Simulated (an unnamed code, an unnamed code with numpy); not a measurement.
# BaTe: Seebeck coefficient, 600 K against p-type doping, fitted and tested on a withheld row

The database entry behind the starting cell differs from later determinations by our own check (about 2.5 % short), so it need not match the best structure at ambient conditions.

System: BaTe, 1 Ba and 1 Te in the cell, space group Fm-3m. Cell as run: a = 4.994, b = 4.994, c = 4.994 Å, angles 60.0, 60.0, 60.0°, 2 atoms. From the study “Band extrema and thermoelectric coefficients of BaTe”.

Method: DFT PBE, scalar-relativistic, plane waves, PseudoDojo norm-conserving pseudopotentials (unnamed code). Settings shared by all rows: cutoff 1120 eV. The valence top is 3-fold degenerate, so holes have several branches whose masses depend on direction. Spin–orbit coupling, left out here, would split a branch off, which lowers the hole density of states and the p-type Seebeck coefficient. Semilocal functionals usually give gaps that are too small, and light masses that are too light along with them. Spin–orbit coupling is left out, which can shift and split bands of the heavier elements.

Boltzmann transport in rigid bands with a constant relaxation time, without phonon drag. Mean of the diagonal.

Computed values, one withheld:

```tsv
p-type doping (cm⁻³)	Seebeck coefficient, 600 K (μV/K)
1.000e17	862.2
1.000e18	663.8
3.000e18	569.3
1.000e19	?
3.000e19	373.0
1.000e20	274.4
3.000e20	191.9
1.000e21	120.5
```

What Seebeck coefficient, 600 K should the row at p-type doping = 1.000e19 cm⁻³ hold? Fit a suitable law to the other rows.

**Law.** For a non-degenerate semiconductor the Seebeck coefficient moves by (k/e) ln 10 = 198 μV/K for each decade of carriers, a straight line in log10 n. Only rows with |S| over 200 μV/K (a picked bound, near the onset of degeneracy) and past any maximum of |S| are used. In symbols, S = c0 + c1 log10 n, with Seebeck coefficient, 600 K in μV/K.

**Fit.** Least squares on 5 rows: the means are 18.5908 for log10 n and 548.54 for the value; the sums about the means are Sxx = 5.66383 and Sxy = -1111.31. So c1 = Sxy/Sxx = -196.212 and c0 = 548.54 − c1 × 18.5908 = 4196.27.

```tsv
p-type doping (cm⁻³)	log10 n	computed	fit	computed − fit
1.000e17	17	862.2	860.67	1.53
1.000e18	18	663.8	664.45	-0.65
3.000e18	18.477	569.3	570.86	-1.56
3.000e19	19.477	373.0	374.65	-1.65
1.000e20	20	274.4	272.03	2.37
```

The slope is -196 μV/K a decade, 99 % of the non-degenerate 198.

**Prediction.** At p-type doping = 1.000e19 cm⁻³, log10 n = 19, so the law predicts 468.24 μV/K. The computed value is 466.1 μV/K, 2.14 below the prediction (0.5 % of it). The row lies between fitted rows, so this is an interpolation. The miss is 1.3 times the rms residual of the fit, 1.65.

Wall times in the study that this comes from, which may hold more runs than are used here (unnamed code, PBE, BaTe, 2 atoms, cutoff 1120 eV), all on 4 threads of Arm Neoverse V1, shared host:

| run | k-mesh | dense mesh | runs | wall time |
| --- | --- | --- | --- | --- |
| SCF | 4×4×4 | – | 1 | 1.1 s |
| cell relaxation | 8×8×8 | – | 3 | 8.8 to 18 s each |
| SCF, dense-mesh levels and bands, from a saved state | 8×8×8 | 12×12×12 | 1 | 15 s |
| SCF and states at listed k-points, from a saved state | 8×8×8 | – | 1 | 17 s |

Each time is that of one step. Some steps read the files of earlier runs, which need not all be listed here.

[Launcher and loader lines and one remark on files are left out of these logs.]

[Logs are printed without paths, hosts, clocks, repeated set-up lines and the standing remarks that a program may print on its own settings, such as how far it seeks lower states.]

[Hosts, paths, dates, database ids (printed as entryN), source tags and the programs' standing remarks are cut or masked in the printed files.]
